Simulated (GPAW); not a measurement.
Planning a run of GPAW 26.7.0 on PtSe2 (P-3m1). The input:

```python
import json
import numpy as np
from gpaw.mpi import world
from gpaw import GPAW

calc = GPAW('gs.gpw').fixed_density(kpts={'size': (6, 6, 4), 'gamma': True},
    parallel={'domain': 1, 'band': 1},
    txt='nscf.txt')
calc.diagonalize_full_hamiltonian(nbands=168)
calc.write('full.gpw', mode='all')
res = {}
kpts = calc.get_ibz_k_points()
res['kpts'] = kpts
res['eigenvalues'] = [calc.get_eigenvalues(kpt=k) for k in range(len(kpts))]
res['n_electrons'] = calc.get_number_of_electrons()

if world.rank == 0:
    with open('result.json', 'w') as f:
        json.dump(res, f, default=lambda x: x.tolist())
```

```sh
mpirun -n 4 gpaw python run.py
```

The stored states that it reads are on a 6×6×4 mesh. It takes space group P-3m1 (No. 164, trigonal). Conventional cell: a = 3.717 Å, b = 3.717 Å, c = 5.820 Å, α = 90.00°, β = 90.00°, γ = 120.00°. Nearest to Pt lie 6 Se at 2.52 Å. Nearest to Se lie 3 Pt at 2.52 Å. Farther neighbours and most contacts between anions are not listed.

How long will it take on 4 MPI ranks of Intel Xeon 6975P-C (Granite Rapids), shared host, and how much memory?

It took 25 s; on shared hardware allow 12 s to 50 s. Peak host memory was 1.4 GiB.

[Paths, hosts, dates, memory and timing lines, banners, echoed tables and standing remarks are left out of the program output.]

[Logs are printed without paths, hosts, clocks, repeated set-up lines and the standing remarks that a program may print on its own settings, such as how far it seeks lower states.]

[Runs of the session that timed out or met a known fault of the program may be left out.]

[Hosts, paths, dates, database ids (printed as entryN), source tags and the programs' standing remarks are cut or masked in the printed files.]
